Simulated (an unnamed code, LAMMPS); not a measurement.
# Relaxing aqueous K+ and acetate, 3.5 mol of salt per kg of water, from a frame at 400 K (165 atoms)

How does aqueous K+ and acetate, 3.5 mol of salt per kg of water, from a frame at 400 K (165 atoms) relax, and what do bonds, charges and levels look like afterwards?

Program: the unnamed code. Level of theory: Kohn-Sham DFT, PBE+D4, PAW (set soft_2), plane waves. Results are calculated unless marked as measured.

Report form: the programs' logs are mostly left out.

## (1) Starting point

The cell holds 165 atoms: 6 C, 53 O, 103 H and 3 K. Its edges and angles: a = 11.839 Å, b = 11.839 Å, c = 11.839 Å, α = 90.0°, β = 90.0°, γ = 90.0°. 47 H2O, 3 K+, 3 acetate placed at random, at 1.14 g/cm³; overlaps pushed apart, then 10 ps at 420 K with Joung-Cheatham ions (J. Phys. Chem. B 112, 9020 (2008)); MMFF94 bonds, angles, torsions, charges and radii (Halgren, J. Comput. Chem. 17, 490 (1996)) in harmonic and 12-6 forms; SPC/E water (Berendsen, Grigera and Straatsma, J. Phys. Chem. 91, 6269 (1987)). Snapshot after 20 ps at 400 K and fixed volume.

Limits known from the start: The network of contacts between molecules at the start is that of the classical potential that made the cell. The density was typed from a rule of thumb and may lie off the real one at this temperature. The Brillouin zone is sampled at Γ only, in a cell whose shortest periodic width is 12 Å.

## (2) The classical run that made the cell

A classical potential supplies the starting structure, since it reaches far longer times than DFT.

This step: classical MD, Joung-Cheatham ions (J. Phys. Chem. B 112, 9020 (2008)); MMFF94 bonds, angles, torsions, charges and radii (Halgren, J. Comput. Chem. 17, 490 (1996)) in harmonic and 12-6 forms; SPC/E water (Berendsen, Grigera and Straatsma, J. Phys. Chem. 91, 6269 (1987)) (LAMMPS 22 Jul 2025 - Update 4).

Input file in.lmp:

```
# aqueous K+ and acetate, 3.5 mol of salt per kg of water
units real
atom_style full
boundary p p p
bond_style harmonic
angle_style harmonic
dihedral_style opls
improper_style harmonic
special_bonds lj 0 0 0.5 coul 0 0 0.75
read_data data.lmp
neigh_modify delay 0 every 1 check yes one 4000
comm_modify cutoff 12.0
timestep 0.5
thermo_style custom step time temp pe press density
thermo_modify norm yes
# push overlapping molecules apart
pair_style soft 2.6
pair_coeff * * 0.0
variable a equal ramp(1,60)
fix ad all adapt 1 pair soft a * * v_a
velocity all create 420 266747 mom yes dist gaussian
fix lim all nve/limit 0.03
fix lan all langevin 420 420 50 266748 zero yes
thermo 1000
run 3000 post no
unfix ad
pair_style lj/cut/coul/long 9.0
pair_modify mix arithmetic tail yes
pair_coeff 1 1 0.0678 3.3680   # C
pair_coeff 2 2 0.0678 3.4070   # C
pair_coeff 3 3 0.0763 3.0960   # O
pair_coeff 4 4 0.0216 2.5400   # H
pair_coeff 5 5 0.1553 3.1660   # O
pair_coeff 6 6 0.0000 1.0000   # H
# [... 20 lines left out ...]
compute msd all msd com yes
thermo 5000
fix md all nvt temp 400 400 100
run 20000 post no
print "== T400: mean square displacement over the hold $(c_msd[4]:%.2f) A^2"
unfix md
uncompute msd
write_dump all custom T400.dump id type xs ys zs modify sort id
```

Command:

```
lmp -in in.lmp -log none -nocite
```

The input also reads data.lmp (atoms, bonds and types; not printed here).

## (3) Single point at the start

The forces at the start show how far the geometry lies from a minimum of this functional.

Input file input.yaml:

```yaml
crystal:
  lattice:
    - [11.83876, 0.0, 0.0]
    - [0.0, 11.83876, 0.0]
    - [0.0, 0.0, 11.83876]
  atoms:
    - { symbol: C, position: [0.15407, 0.52804, 0.20653] }
    - { symbol: C, position: [0.03758, 0.56244, 0.24613] }
    - { symbol: O, position: [0.98824, 0.48545, 0.30381] }
    - { symbol: O, position: [0.00885, 0.66412, 0.23959] }
    - { symbol: H, position: [0.19008, 0.6081, 0.18397] }
    - { symbol: H, position: [0.13856, 0.47722, 0.12687] }
    - { symbol: H, position: [0.21159, 0.48506, 0.2667] }
    - { symbol: C, position: [0.31303, 0.16774, 0.06644] }
    - { symbol: C, position: [0.34247, 0.09518, 0.96182] }
    - { symbol: O, position: [0.43798, 0.04709, 0.9683] }
    - { symbol: O, position: [0.27063, 0.07844, 0.88234] }
    - { symbol: H, position: [0.22635, 0.17595, 0.07648] }
    - { symbol: H, position: [0.35528, 0.24613, 0.05181] }
    - { symbol: H, position: [0.33797, 0.10513, 0.12574] }
    - { symbol: C, position: [0.92343, 0.00315, 0.49248] }
    - { symbol: C, position: [0.02436, 0.03926, 0.56111] }
    - { symbol: O, position: [0.03985, 0.99915, 0.65372] }
    - { symbol: O, position: [0.07866, 0.1229, 0.52678] }
    - { symbol: H, position: [0.84849, 0.0635, 0.48875] }
    - { symbol: H, position: [0.8968, 0.92064, 0.53173] }
    - { symbol: H, position: [0.94136, 0.98786, 0.40555] }
    - { symbol: O, position: [0.80557, 0.42698, 0.12049] }
    - { symbol: H, position: [0.73309, 0.3964, 0.08972] }
    - { symbol: H, position: [0.86919, 0.40554, 0.06922] }
    - { symbol: O, position: [0.98002, 0.51367, 0.51483] }
    - { symbol: H, position: [0.92673, 0.57282, 0.54307] }
    - { symbol: H, position: [0.98335, 0.51674, 0.43048] }
    - { symbol: O, position: [0.72696, 0.87792, 0.03688] }
    - { symbol: H, position: [0.66079, 0.91846, 0.07023] }
    - { symbol: H, position: [0.78959, 0.93288, 0.02303] }
    - { symbol: O, position: [0.32991, 0.71548, 0.79128] }
    - { symbol: H, position: [0.34797, 0.76371, 0.85823] }
    [... 127 atom lines left out ...]
    - { symbol: O, position: [0.31585, 0.78608, 0.25166] }
    - { symbol: H, position: [0.37236, 0.72788, 0.22812] }
    - { symbol: H, position: [0.25886, 0.75082, 0.30308] }
    - { symbol: K, position: [0.77355, 0.47553, 0.3817] }
    - { symbol: K, position: [0.18228, 0.90463, 0.82058] }
    - { symbol: K, position: [0.18282, 0.16644, 0.71405] }
kpoints:
  mp_grid: { grid: [1, 1, 1] }
hamiltonian:
  xc: pbe
  dispersion: d4
scf:
  occupations: { method: fixed }
output:
  forces: true
  stress: true
  populations: true
  dos:
    method: { smearing: { sigma: 0.1 } }
    de: 0.1
    projected: { site_lists: { C: [C], H: [H], K: [K], O: [O] } }
  eigenvalues: true
```

Command:

```
dft run input.yaml --threads 4 --pin off --max-ram 8192MiB --backend cpu --events-out ev --progress --plain --runs-dir out
```

It took 30 s on 4 threads of Arm Neoverse V1, shared host; peak memory 2.1 GiB; 1.9 min of CPU time.

The program notes that the dispersion model switches parameters near this geometry.

Read from the output:

* free energy: -37853.6546 eV
* free energy per atom: -229.4161 eV/atom
* SCF cycles: 9
* pressure: -1.034 GPa
* r.m.s. force component: 0.7272 eV/Å
* longest force: 4.67 eV/Å
* Fermi energy: -1.363 eV
* gap (highest filled to lowest empty level): 3.808 eV
* spilling of the projection: 0.01074

The r.m.s. force component of 0.73 eV/Å and the pressure of -1.0 GPa set the starting point.

Neighbours are counted within 1.21 Å (H-O), 1.34 Å (H-C), 1.68 Å (O-C), 3.58 Å (O-K), 1.85 Å (C-C).

Length of the force by element and coordination:

```csv
element,coordination,atoms,mean length of the force (eV/Å),spread,least,most
C,all,6,2.91,1.01,1.64,4.26
C,3,3,3.59,0.905,2.31,4.26
C,4,3,2.23,0.543,1.64,2.95
H,all,103,1.06,0.336,0.384,2.30
K,all,3,0.792,0.110,0.701,0.946
K,7,1,0.946,0,0.946,0.946
K,8,2,0.715,0.0135,0.701,0.728
O,all,53,0.963,0.702,0.190,4.67
O,1,2,1.03,0.0986,0.933,1.13
O,2,32,0.922,0.482,0.190,2.46
O,3,19,1.02,0.987,0.228,4.67
```

## (4) Relaxation

With the cell held, the atoms are moved downhill towards a nearby minimum.

input.yaml, the sections that differ from step 3:

```yaml
output:
  forces: true
relax:
  f_tol: 0.05
  max_steps: 200
# crystal, kpoints, hamiltonian, scf: as in step 3
```

Run time: 16 min. Hardware: 4 threads; peak memory 1.9 GiB; 63 min of CPU time.

Relaxation path (22 of 67):

```csv
step,energy less that of the first step (eV),largest force component (eV/Å)
1,0.0000,3.8244
4,-8.5864,2.2142
7,-10.0985,0.6210
10,-11.0252,0.3527
14,-11.4763,0.2787
17,-11.6085,0.5319
20,-11.6985,0.8979
23,-11.8750,0.2704
26,-12.0540,0.2236
29,-12.1291,0.3136
32,-12.1675,0.3655
36,-12.2318,0.3652
39,-12.3133,0.3446
42,-12.4384,0.1691
45,-12.5937,0.2036
48,-12.7780,0.4994
51,-12.8900,0.3046
54,-12.9871,1.0697
58,-13.1017,0.2315
61,-13.1540,0.2492
64,-13.1770,0.0667
67,-13.1895,0.0218
```

Relaxation steps 50, 60, 63, 66 were tried and not accepted.

The atoms that moved most (Å):

```
atom      dx      dy      dz  length
H126  -1.288   0.053  -1.858   2.262
H153   0.112   1.953  -1.061   2.225
 H93   1.135   0.178  -1.835   2.165
 H71   1.898   0.997   0.223   2.156
H137  -1.754   1.209  -0.041   2.131
 H53  -0.025   1.291   1.474   1.959
H101  -0.977  -0.805   1.478   1.946
H122  -0.518   0.176   1.830   1.910
```

The relaxation changed the energy by -79.9 meV/atom, and atoms moved by 1.1 Å r.m.s., 2.3 Å at most.

## (5) Distances and neighbours after relaxation

Bonds before and after, by the cutoffs listed below:

```
pair  bonds before  bonds after  mean before (Å)  mean after (Å)  spread before (Å)  spread after (Å)
 H-O            94           94            1.000           0.992              0.000             0.010
 H-C             9            9            1.091           1.096              0.035             0.002
 O-C             6            6            1.257           1.276              0.025             0.015
 O-K            18           17            2.807           2.808              0.189             0.083
 C-C             3            3            1.522           1.514              0.018             0.003
```

Density 1.14 g/cm³, 10.06 Å³ an atom.

Pair distribution functions g(r), in bins of 0.2 Å:

| r (Å) | total | H-H | H-O | H-C | H-K | O-O | O-C |
| --- | --- | --- | --- | --- | --- | --- | --- |
| 0.90 | 3.93 | 0.00 | 9.80 | 0.00 | 0.00 | 0.00 | 0.00 |
| 1.10 | 1.16 | 0.00 | 1.96 | 8.30 | 0.00 | 0.00 | 0.00 |
| 1.30 | 0.18 | 0.00 | 0.00 | 0.00 | 0.00 | 0.00 | 7.75 |
| 1.50 | 0.85 | 1.94 | 0.10 | 0.00 | 0.00 | 0.00 | 0.00 |
| 1.70 | 1.15 | 0.78 | 2.10 | 0.00 | 0.00 | 0.00 | 0.00 |
| 1.90 | 0.47 | 0.07 | 1.10 | 0.00 | 0.00 | 0.00 | 0.00 |
| 2.10 | 0.64 | 1.26 | 0.14 | 2.06 | 0.00 | 0.00 | 0.00 |
| 2.30 | 0.76 | 1.79 | 0.02 | 0.19 | 0.00 | 0.28 | 0.73 |
| 2.50 | 0.61 | 1.12 | 0.15 | 1.51 | 0.00 | 0.07 | 1.41 |
| 2.70 | 0.92 | 0.73 | 0.36 | 0.73 | 0.29 | 3.81 | 0.00 |
| 2.90 | 0.75 | 0.55 | 0.78 | 0.38 | 0.00 | 1.55 | 0.00 |
| 3.10 | 1.19 | 0.70 | 2.03 | 0.23 | 2.40 | 0.30 | 0.21 |
| 3.30 | 1.15 | 0.86 | 1.53 | 0.97 | 1.56 | 0.85 | 1.13 |
| 3.50 | 0.99 | 1.01 | 1.00 | 0.69 | 1.58 | 0.61 | 2.54 |
| 3.70 | 1.14 | 1.23 | 1.12 | 1.39 | 1.10 | 0.92 | 0.77 |
| 3.90 | 1.10 | 1.26 | 1.01 | 1.13 | 0.84 | 1.08 | 0.68 |
| 4.10 | 0.96 | 1.00 | 0.88 | 1.02 | 0.63 | 1.21 | 0.99 |
| 4.30 | 1.09 | 1.12 | 1.02 | 1.15 | 0.69 | 1.18 | 1.58 |
| 4.50 | 1.08 | 1.15 | 0.91 | 1.36 | 1.26 | 1.27 | 1.23 |
| 4.70 | 1.00 | 0.96 | 0.93 | 1.17 | 0.96 | 1.19 | 1.23 |
| 4.90 | 0.98 | 0.91 | 1.08 | 0.98 | 1.07 | 0.96 | 0.87 |
| 5.10 | 0.96 | 0.85 | 1.08 | 1.02 | 1.41 | 0.72 | 1.20 |
| 5.30 | 1.02 | 1.00 | 1.08 | 0.65 | 1.23 | 1.04 | 0.88 |
| 5.50 | 0.95 | 0.94 | 0.98 | 1.10 | 1.13 | 0.87 | 0.82 |
| 5.70 | 0.97 | 1.09 | 0.88 | 0.79 | 0.98 | 0.95 | 0.91 |

Bonds by pair of elements; cutoffs follow the first minimum of g(r), held within bounds set by covalent radii, and pairs that aren't listed don't count as bonded:

```
pair A-B  cutoff (Å)  bonds  mean length (Å)  spread (Å)  shortest (Å)  B about A  A about B
     H-O        1.21     94            0.992        0.01          0.97      0.913       1.77
     H-C        1.34      9             1.10       0.002          1.09      0.087        1.5
     O-C        1.68      6             1.28       0.015          1.25      0.113          1
     O-K        3.15     17             2.81       0.083          2.64      0.321       5.67
     C-C        1.85      3             1.51       0.003          1.51          1          1
```

How many atoms have how many bonded neighbours:

```
element  mean    1   2   3  4  5  6
      C   3.5    0   0   3  3  0  0
      H     1  103   0   0  0  0  0
      K  5.67    0   0   0  0  1  2
      O  2.21    3  36  14  0  0  0
```

Bond angles (no mean is given where the spread exceeds 20°):

```
angle  count  mean (°)  spread (°)
H-O-H     47       105         2.2
O-K-O     40         -           -
H-O-K     24       112        15.7
C-C-H      9       110         0.9
H-C-H      9       108         1.1
```

Hydrogen bonds between water molecules (O–O under 3.5 Å, H–O···O angle under 30°):

| hydrogen bonds to other water | molecules |
| --- | --- |
| 0 | 0 |
| 1 | 1 |
| 2 | 5 |
| 3 | 17 |
| 4 | 22 |
| 5 | 2 |

First shells of the ions:

```csv
ion,count,shell,mean number
K,3,water O within 3.6 A,5
```

Bond length by coordination (bonds to H left out):

```
element  coordination  atoms  mean bond length (Å)
      C             3      3                  1.35
      C             4      3                  1.51
      K             5      1                  2.83
      K             6      2                  2.80
      O             1      3                  1.28
      O             2      1                  2.08
      O             3     14                  2.63
```

By these cutoffs 50 % of C atoms have 3 and as many 4, all H atoms have 1, 67 % of K atoms have 6 and 68 % of O atoms have 2 bonded neighbours. The H-O-H angle averages 105° with a spread of 2°. The 47 water molecules hold 3.4 hydrogen bonds each to other water on average, with a mean O–O distance of 2.79 Å. Ion shells in this frame: K 5.0 (water O within 3.6 Å).

(Part 1 of 2 ends here.)

[Logs are printed without paths, hosts, clocks, repeated set-up lines and the standing remarks that a program may print on its own settings, such as how far it seeks lower states.]

[Hosts, paths, dates, database ids (printed as entryN), source tags and the programs' standing remarks are cut or masked in the printed files.]

[The MMFF94 radii named for the starting cell were scaled by 0.96; in molecules described by MMFF94, hydrogen bound to N, O or S took a small fixed 12-6 site in their place.]
